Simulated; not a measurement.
# Polarisability and absorbance of two-dimensional Al2Se3 (model structure), part 2 of 2

Aim: how much light one layer of Al2Se3 (model structure) absorbs, and at which energies. The cell was made here by substitution or stacking, whether or not such a phase is known.

DFT, PBE, plane-wave PAW, default files, scalar-relativistic, independent-particle optical response without local fields.

So far: The structure; Relaxation.

## (3) Ground state and bands

First the ground state: is it a metal or has it a gap?

This step: DFT, PBE, plane-wave PAW, default files, scalar-relativistic, ground state.

The cell differs from the one that the last finished run ended in (c 35.821 → 21.020 Å).

input.yaml reads:

```yaml
crystal:
  lattice:
    - [3.6952298254, 0.0010002795, 0.0]
    - [1.8467477304, 3.2007207278, 0.0]
    - [0.0, 0.0, 21.02]
  atoms:
    - { symbol: Se, position: [0.6660268727, 0.6664961339, 0.6432021758] }
    - { symbol: Se, position: [0.9991905393, 0.9997981541, 0.3567978242] }
    - { symbol: Se, position: [0.332608706, 0.333147144, 0.5] }
    - { symbol: Al, position: [-0.0006358168, -0.0001612873, 0.5846648718] }
    - { symbol: Al, position: [0.6658532288, 0.6664555753, 0.4153351282] }
kpoints:
  mp_grid: { grid: [8, 8, 1] }
  band_path:
    path:
      - [0.0, 0.0, 0.0]
      - [0.0, -0.5, 0.0]
      - [0.33333333, -0.33333333, 0.0]
      - [0.0, 0.0, 0.0]
    npoints: 20
scf:
  occupations: { method: fermi_dirac, width: 0.05 }
  n_extra_bands: 9
hamiltonian:
  xc: pbe
  pseudopotentials: { kind: paw }
output:
  forces: true
  stress: true
  populations: true
  write_bands: true
```

The run is started by

```sh
dft run input.yaml --threads 4 --pin off --max-ram 8192MiB --backend cpu --events-out ev --progress --plain --runs-dir out
```

Numbers of over 12 decimals in the logs are rounded to 6 here.

The program printed:

```text
[...]
Crystal: 5 atoms, lattice volume = 248.573 Å³
Basis set: ecut = 420 eV, 4895 PW (Γ), exchange–correlation on 50×50×288 points (8 copies of the dense FFT grid, shifted against one another)
Bands: 36, of which v1, the nominal top of the filled ones, is band 27 counted from 1 (26 counted from 0)
Symmetry: 2 space group operations
[...]
k-points: 34 of 64
[...]
SCF iter   1: F=—  HF=-17486.164725 eV  |F-HF|=—  |Δ(HF+E_count)|=         —  Δρ=1.17e-3  dr2=1.32e-2  ethr=1.77e-3  ⟨swp⟩=8.9  Hψ=6294  notcnv=0  defer=18
[...]
SCF iter   7: F=-17486.163171 eV  HF=-17486.163171 eV  |F-HF|=1.78e-8  |Δ(HF+E_count)|=   4.00e-8  Δρ=1.90e-6  dr2=8.79e-9  ethr=1.85e-10  ⟨swp⟩=14.0  Hψ=6428  notcnv=0
SCF 1 converged in 7 iterations: F = -17486.163171 eV  dr2 = 8.79e-9
[...]
NSCF: frozen V_eff on 61 k-points
SCF converged after 7 iterations
Free energy (F): -17486.163171 eV
[...]
Internal energy: -17486.163112 eV  (E = F + TS)
E sigma→0 (E₀):  -17486.163142 eV
Entropy (-TS):   -0.000059 eV (-0.012 meV/atom)
Fermi energy:    -0.033688 eV
[...]
--- Forces (eV/Å), atoms counted from 1 ---
  atom   1  Se    -0.00002839     0.00008783     0.00109604
  atom   2  Se     0.00002839    -0.00008783    -0.00109604
  atom   3  Se     0.00000000     0.00000000     0.00000000
  atom   4  Al    -0.00037827    -0.00013518     0.00177537
  atom   5  Al     0.00037827     0.00013518    -0.00177537
  max |Σ_I F_I| component: 0.00e0 eV/Å
--- Stress (GPa, compression-positive) ---
        0.007004      -0.000800      -0.000979
       -0.000800       0.006621       0.000031
       -0.000979       0.000033       0.008338
  P = ⅓ Tr σ = 0.0073 GPa (0.073 kbar)
--- Band table (eV; the first three rows and the last of 34) ---
  k-point 0: bands = [... 23 lower, -0.6615, -0.6613, -0.5046, -0.5038, 2.2135, 3.5228, 3.5596, 4.6718, ... 5 higher]
  k-point 1: bands = [... 23 lower, -1.2077, -0.8758, -0.8596, -0.4360, 3.0200, 3.2638, 4.4196, 4.9224, ... 5 higher]
  k-point 2: bands = [... 23 lower, -1.8924, -1.3470, -0.8954, -0.6159, 1.7399, 3.6952, 4.2024, 5.0144, ... 5 higher]
  k-point 33: bands = [... 23 lower, -2.4170, -1.8743, -1.0013, -0.9712, 0.3279, 2.9022, 3.4713, 4.7191, ... 5 higher]
--- Löwdin populations: 5 sites ---
  site symbol       q [e]
     0     Se     16.2118
     1     Se     16.2118
     2     Se     16.2686
     3     Al      2.5440
     4     Al      2.5440
  spilling = 0.004070 (of n_electrons = 54.000000)
```

Wall time 4.3 s (4 threads of AMD EPYC 9R14 (Zen 4), shared host); peak memory 0.79 GiB.

This step gave:

```
free energy                  : -17486.1632 eV
Fermi energy                 : -0.03369 eV
gap by band count            : 0.7637 eV
electrons                    : 54
symmetry operations          : 2
gap on the path              : 0.7630 eV
least direct gap on the path : 1.299 eV
```

There is a gap, 0.76 eV on the path, so no carriers' term is needed.

Electronic bands along the path, in eV, zero at the Fermi level; v1 is the highest filled band, c1 the lowest empty one:

| point | v4 | v3 | v2 | v1 | c1 | c2 | c3 | c4 |
| --- | --- | --- | --- | --- | --- | --- | --- | --- |
| Γ | -0.63 | -0.63 | -0.47 | -0.47 | 2.25 | 3.56 | 3.59 | 4.71 |
| halfway | -1.86 | -1.31 | -0.86 | -0.58 | 1.77 | 3.73 | 4.24 | 5.05 |
| M | -2.38 | -1.84 | -0.97 | -0.94 | 0.36 | 2.94 | 3.50 | 4.75 |
| halfway | -2.58 | -2.06 | -1.74 | -1.00 | 1.51 | 3.21 | 4.63 | 5.14 |
| K | -3.64 | -1.63 | -1.63 | -1.58 | 2.40 | 2.40 | 4.80 | 6.83 |
| halfway | -2.08 | -1.70 | -1.42 | -0.65 | 2.48 | 3.42 | 5.04 | 5.41 |
| Γ | -0.63 | -0.63 | -0.47 | -0.47 | 2.25 | 3.56 | 3.59 | 4.71 |

## (4) Spectrum

With the density converged, the vertical transitions are summed over the zone.

This step: DFT, PBE, plane-wave PAW, default files, scalar-relativistic, independent-particle optical response without local fields.

input.yaml, the sections that differ from step 3:

```yaml
kpoints:
  mp_grid: { grid: [8, 8, 1] }
scf:
  occupations: { method: fixed }
output:
  optics:
    e_range: [0, 15]
    de: 0.05
    sigma: 0.05
    nscf_kmesh: { grid: [12, 12, 1] }
    bands: { spectra_wanted_up_to: 15 }
# crystal, hamiltonian: as in step 3
```

The program printed:

```text
[...]
Crystal: 5 atoms, lattice volume = 248.573 Å³
Basis set: ecut = 420 eV, 4895 PW (Γ)
Bands: 33, of which v1, the nominal top of the filled ones, is band 27 counted from 1 (26 counted from 0)
Symmetry: 2 space group operations
[...]
k-points: 34 of 64
[...]
SCF iter   1: F=—  HF=-17486.165181 eV  |F-HF|=—  |Δ(HF+E_count)|=         —  Δρ=1.15e-3  dr2=1.14e-2  ethr=1.77e-3  ⟨swp⟩=5.9  Hψ=4644  notcnv=0  defer=132
[...]
SCF iter  10: F=-17486.163213 eV  HF=-17486.163213 eV  |F-HF|=1.46e-11  |Δ(HF+E_count)|=  1.09e-11  Δρ=2.11e-8  dr2=1.88e-12  ethr=1.00e-12  ⟨swp⟩=15.2  Hψ=5752  notcnv=0
SCF 1 converged in 10 iterations: F = -17486.163213 eV  dr2 = 1.88e-12
[...]
output.optics: what the bands over the 81 summed would add to eps1, eps2 and the energy-loss function is held between a lower and an upper bound (8 Lanczos steps). eps1, eps2 and their loss function (loss_summed_bands) are given on every row as the summed bands alone make them. Along an axis, on a row where the two bounds hold the loss function to about 1 % of the greater of itself and 0.5 % of |1/eps|, its cell (loss_completed) is given, with the completed eps1 and eps2 that it is formed of (a cell that is left empty reads nan in the table and null in the record). The two bounds hold it so along every axis on all 301 rows up to 15.000 eV. [rest of the remark cut]
SCF converged after 10 iterations
Free energy (F): -17486.163213 eV
[...]
Internal energy: -17486.163213 eV  (E = F + TS)
E sigma→0 (E₀):  -17486.163213 eV
Fermi energy:    -0.435878 eV
[...]
--- Band table (eV; the first three rows and the last of 34) ---
  k-point 0: bands = [... 23 lower, -0.6616, -0.6613, -0.5046, -0.5039, 2.2135, 3.5228, 3.5596, 4.6717, ... 2 higher]
  k-point 1: bands = [... 23 lower, -1.2077, -0.8758, -0.8596, -0.4361, 3.0200, 3.2638, 4.4196, 4.9225, ... 2 higher]
  k-point 2: bands = [... 23 lower, -1.8924, -1.3471, -0.8954, -0.6159, 1.7398, 3.6952, 4.2024, 5.0147, ... 2 higher]
  k-point 33: bands = [... 23 lower, -2.4171, -1.8743, -1.0013, -0.9712, 0.3278, 2.9021, 3.4713, 4.7190, ... 2 higher]
```

It took 62 s on 4 threads; peak memory 2.1 GiB.

This step gave:

| Property | Result |
| --- | --- |
| static polarisability along x | 6.530 Å |
| onset (0.5 % absorbance, or the direct gap if higher) | 1.299 eV |
| strongest absorbance peak | 5.799 eV |
| peak absorbance | 30.63 % |
| least direct gap on the mesh | 1.299 eV |
| bands summed | 81 |
| spectra valid up to | 20.99 eV |
| program's estimate of the k-sum error in Im epsilon | 0.09 % |
| electrons in the f-sum | 23.55 |

The absorbance of the free sheet, E ∥ x or y has structure finer than the step of the table below, so its rows give means over 0.5 eV, whole bins alone (the curve runs from 0 to 15 eV). Peaks (eV: height): 5.05: 27.7, 5.80: 30.6, 6.95: 26.5.

The absorbance of the free sheet, E ∥ x or y by photon energy; means over each step:

| photon energy (eV) | absorbance of the free sheet, E ∥ x or y (%) |
| --- | --- |
| 0.5 | 0 |
| 1.0 | 0.00976 |
| 1.5 | 1.39 |
| 2.0 | 1.03 |
| 2.5 | 2.14 |
| 3.0 | 11.1 |
| 3.5 | 13.3 |
| 4.0 | 17.5 |
| 4.5 | 18.2 |
| 5.0 | 25.9 |
| 5.5 | 24.6 |
| 6.0 | 24.1 |
| 6.5 | 21.9 |
| 7.0 | 23.9 |
| 7.5 | 18.8 |
| 8.0 | 16.5 |
| 8.5 | 12.9 |
| 9.0 | 11.1 |
| 9.5 | 9.09 |
| 10.0 | 9.36 |
| 10.5 | 7.92 |
| 11.0 | 6.29 |
| 11.5 | 5.29 |
| 12.0 | 4.70 |
| 12.5 | 4.56 |
| 13.0 | 4.57 |
| 13.5 | 4.00 |
| 14.0 | 3.86 |
| 14.5 | 3.61 |

The Im polarisability per area, E ∥ x or y has structure finer than the step of the table below, so its rows give means over 0.5 eV, whole bins alone (the curve runs from 0 to 15 eV). Peaks (eV: height): 1.35: 2.37, 3.00: 8.41, 3.90: 9.41, 4.85: 12.8, 5.80: 12.6, 6.95: 8.44.

Im polarisability per area, E ∥ x or y against photon energy; means over each step:

| photon energy (eV) | Im polarisability per area, E ∥ x or y (Å) |
| --- | --- |
| 0.5 | 0 |
| 1.0 | 0.0123 |
| 1.5 | 1.50 |
| 2.0 | 0.824 |
| 2.5 | 1.36 |
| 3.0 | 6.65 |
| 3.5 | 6.96 |
| 4.0 | 8.47 |
| 4.5 | 7.91 |
| 5.0 | 11.4 |
| 5.5 | 9.61 |
| 6.0 | 8.68 |
| 6.5 | 6.92 |
| 7.0 | 7.30 |
| 7.5 | 4.96 |
| 8.0 | 3.96 |
| 8.5 | 2.79 |
| 9.0 | 2.21 |
| 9.5 | 1.67 |
| 10.0 | 1.64 |
| 10.5 | 1.30 |
| 11.0 | 0.966 |
| 11.5 | 0.768 |
| 12.0 | 0.650 |
| 12.5 | 0.603 |
| 13.0 | 0.581 |
| 13.5 | 0.487 |
| 14.0 | 0.452 |
| 14.5 | 0.407 |

The Re polarisability per area, E ∥ x or y by photon energy:

photon energy (eV), Re polarisability per area, E ∥ x or y (Å) and a bar from the least value:
```
      0.0        6.5 #####################
      0.5        6.7 ######################
      1.0        7.2 #######################
      1.5        6.8 ######################
      2.0        7.6 ########################
      2.5        9.7 ############################
      3.0       10.6 ##############################
      3.5        6.8 ######################
      4.0        5.3 ###################
      4.5        5.0 ##################
      5.0        2.8 ##############
      5.5        1.4 ###########
      6.0       -2.2 ###
      6.5       -0.6 #######
      7.0       -3.7 
      7.5       -3.8 
      8.0       -3.8 
      8.5       -3.7 
      9.0       -3.3 #
      9.5       -2.9 ##
     10.0       -2.4 ###
     10.5       -2.5 ###
     11.0       -2.2 ###
     11.5       -2.0 ####
     12.0       -1.8 ####
     12.5       -1.5 #####
     13.0       -1.4 #####
     13.5       -1.3 #####
     14.0       -1.2 #####
     14.5       -1.2 #####
     15.0       -1.1 ######
```

## (5) Static response with local fields

Perturbation theory gives the static response with local fields and the functional's kernel, and it needs no empty bands.

This step: DFT, PBE, plane-wave PAW, default files, scalar-relativistic, static field response by perturbation theory with local fields.

input.yaml, as its differences from that of step 4:

```diff
@@ -11,2 +11,3 @@
     - { symbol: Al, position: [0.6658532288, 0.6664555753, 0.4153351282] }
+  periodic: [true, true, false]
 kpoints:
@@ -18,8 +19,2 @@
   pseudopotentials: { kind: paw }
-output:
-  optics:
-    e_range: [0, 15]
-    de: 0.05
-    sigma: 0.05
-    nscf_kmesh: { grid: [12, 12, 1] }
-    bands: { spectra_wanted_up_to: 15 }
+dielectric: {}
```

The program printed:

```text
[...]
Warning: crystal.symmetry: narrowed to the stabiliser of the run's FFT grids — unitary ops 2 → 1. A dielectric: run reduces its k-points by its symmetry operations and, unless it solves one direction alone, fills in the field directions that it does not solve by them, which is exact only for operations that map its FFT grids onto themselves: under any other, a row that it fills in would bear another direction's share of the grids' error, or an atom's Born charges a like atom's. Excluded: 1 operation. The run can therefore solve more perturbations, solve them on more k-points, or both, and cost more. [rest of the remark cut]
[...]
Crystal: 5 atoms, lattice volume = 423.833 Å³
Basis set: ecut = 420 eV, 8303 PW (Γ), exchange–correlation on 50×50×480 points (8 copies of the dense FFT grid, shifted against one another)
Bands: 33, of which v1, the nominal top of the filled ones, is band 27 counted from 1 (26 counted from 0)
Symmetry: 2 space group operations
k-points: 34 of 64 (irreducible under 1 space group operation, time reversal used)
[...]
SCF iter   1: F=—  HF=-17486.169451 eV  |F-HF|=—  |Δ(HF+E_count)|=         —  Δρ=8.84e-4  dr2=1.14e-2  ethr=1.77e-3  ⟨swp⟩=7.2  Hψ=4902  notcnv=0  defer=135
[...]
SCF iter   9: F=-17486.163164 eV  HF=-17486.163164 eV  |F-HF|=1.12e-9  |Δ(HF+E_count)|=   8.45e-9  Δρ=1.05e-7  dr2=6.49e-11  ethr=1.00e-12  ⟨swp⟩=22.7  Hψ=7884  notcnv=0
SCF 1 converged in 9 iterations: F = -17486.163164 eV  dr2 = 6.49e-11
[...]
DFPT response loops at Γ: preconditioner auto → none (the input reference at scf.mixing.eps_inf says where Resta's filter doesn't serve); β = 0.50; Broyden in place of MSR1
── the response to a field inside a basis, on 14×14×1 k-points: an SCF that follows is theirs, and a resumed run solves both again ──
Bands: 28, of which v1, the nominal top of the filled ones, is band 27 counted from 1 (26 counted from 0)
k-points: 98 of 196 (irreducible under 1 space group operation, time reversal used)
[...]
Eigensolver: Dense (98 Hₖ)
SCF iter   1: F=—  HF=-17486.143671 eV  |F-HF|=—  |Δ(HF+E_count)|=         —  Δρ=9.80e-5  dr2=2.92e-5  ethr=1.00e-1
[...]
SCF iter   5: F=-17486.143684 eV  HF=-17486.143684 eV  |F-HF|=6.01e-9  |Δ(HF+E_count)|=   3.49e-8  Δρ=1.05e-6  dr2=5.70e-9  ethr=2.25e-10
SCF 1 converged in 5 iterations: F = -17486.143684 eV  dr2 = 5.70e-9
[...]
SCF converged after 9 iterations
Free energy (F): -17486.163164 eV
[...]
Internal energy: -17486.163164 eV  (E = F + TS)
E sigma→0 (E₀):  -17486.163164 eV
Fermi energy:    -6.165751 eV
[...]
--- Band table (eV; the first three rows and the last of 34) ---
  k-point 0: bands = [... 23 lower, -6.3914, -6.3912, -6.2345, -6.2337, -3.5164, -2.2071, -2.1704, -1.0581, ... 2 higher]
  k-point 1: bands = [... 23 lower, -6.9376, -6.6057, -6.5895, -6.1660, -2.7099, -2.4661, -1.3105 (-1.3105°), -0.8081 (-0.8081°), ... 2 higher]
  k-point 2: bands = [... 23 lower, -7.6223, -7.0770, -6.6253, -6.3458, -3.9900, -2.0347, -1.5275, -0.7161 (-0.7161°), ... 2 higher]
  k-point 33: bands = [... 23 lower, -8.1469, -7.6042, -6.7312, -6.7011, -5.4021, -2.8278, -2.2586, -1.0109, ... 2 higher]
  ° read free of the cell's end (the report's vacuum.weakly_bound_levels)
--- Dielectric response (ions clamped): 3 representative field directions + reference, inside a basis on a mesh of 196 k-points (Σ response iterations 18) ---
  ε∞ (high-frequency dielectric tensor):
        3.102006    -0.002645    -0.000020
       -0.002645     3.105103     0.000009
       -0.000020     0.000009     1.219736
  α∞ (the layer's polarisability for a field applied outside it; Å, Gaussian; ε∞ is over the cell's 35.840 Å):
        5.995115    -0.007544    -0.000057
       -0.007544     6.003946     0.000027
       -0.000057     0.000027     0.626708
  Born effective charges Z* (e; rows j = field, columns β = displacement):
    site 0:
        -2.04621   -0.00253   -0.00012
        -0.00233   -2.04354    0.00040
         0.00008    0.00008   -0.13082
    site 1:
        -2.04621   -0.00253   -0.00012
        -0.00233   -2.04354    0.00040
         0.00008    0.00008   -0.13082
    site 2:
        -3.48040    0.00946    0.00081
         0.00945   -3.49200    0.00071
        -0.00024    0.00017   -0.30632
    site 3:
         3.78641   -0.00220   -0.00029
        -0.00240    3.78954   -0.00075
         0.00004   -0.00016    0.28398
    site 4:
         3.78641   -0.00220   -0.00029
        -0.00240    3.78954   -0.00075
         0.00004   -0.00016    0.28398
  Z* charge neutrality: 7.733e-3 e pre-enforcement
  solved inside a basis spanned on kpoints, on 14×14×1 k-points, its susceptibility summed on 18×18×1: ε∞ is read to err by 1.4e-2, Z* by 3.7e-2 e (field_mesh: kpoints solves on kpoints); Z* is corrected for what the basis lacks
```

Elapsed: 2.1 min, on 4 threads; peak memory 2.8 GiB; 7.8 min of CPU time.

Read-outs, printed or worked out from the files:

* static polarisability along x: 5.995 Å

Polarisability per area with local fields (Å):

```
 6.00 -0.01  0.00
-0.01  6.00  0.00
 0.00  0.00  0.63
```

Diagonal elements. Born, by row:

| atom | Z*xx (e) | Z*yy (e) | Z*zz (e) |
| --- | --- | --- | --- |
| Se1 | -2.046 | -2.044 | -0.131 |
| Se2 | -2.046 | -2.044 | -0.131 |
| Se3 | -3.48 | -3.492 | -0.306 |
| Al4 | 3.786 | 3.79 | 0.284 |
| Al5 | 3.786 | 3.79 | 0.284 |

The principal values of the polarisability per area with local fields are 0.63, 5.99 and 6.01 Å.

## (6) Outcome

- gap on the path: 0.763 eV
- least direct gap on the path: 1.30 eV
- static polarisability along x: 6.53 Å
- onset (0.5 % absorbance, or the direct gap if higher): 1.30 eV
- strongest absorbance peak: 5.80 eV
- peak absorbance: 30.6 %
- static polarisability along x (static response with local fields): 6.00 Å

What this shows: At this level (PBE, independent particles) the Al2Se3 sheet has a static in-plane polarisability of 6.53 Å (6.00 Å with local fields) and absorbs 1.1 % of green light at normal incidence. The gap is indirect (0.76 eV), so absorption without phonons can begin only at the direct gap of 1.30 eV. In the base run the highest peak of the absorbance is 30.6 % of normally incident light, at 5.80 eV (E ∥ x, up to 15 eV). With local fields and the functional's kernel the static response is 6.00 against 6.53 for independent particles (-8 %). In the base spectrum excitons and phonon-assisted transitions are missing, and so are local fields; PBE gaps are as a rule too small, which pulls the onset down and the polarisability up. In the base run ε includes the program's bounded estimate of what the bands above those summed add. In the base run the cell is 21.0 Å high, and the in-plane polarisability is (ε − 1) times that height over 4π; a run in another cell uses its own height.

[Logs are printed without paths, hosts, clocks, repeated set-up lines and the standing remarks that a program may print on its own settings, such as how far it seeks lower states.]

[Hosts, paths, dates, database ids (printed as entryN), source tags and the programs' standing remarks are cut or masked in the printed files.]
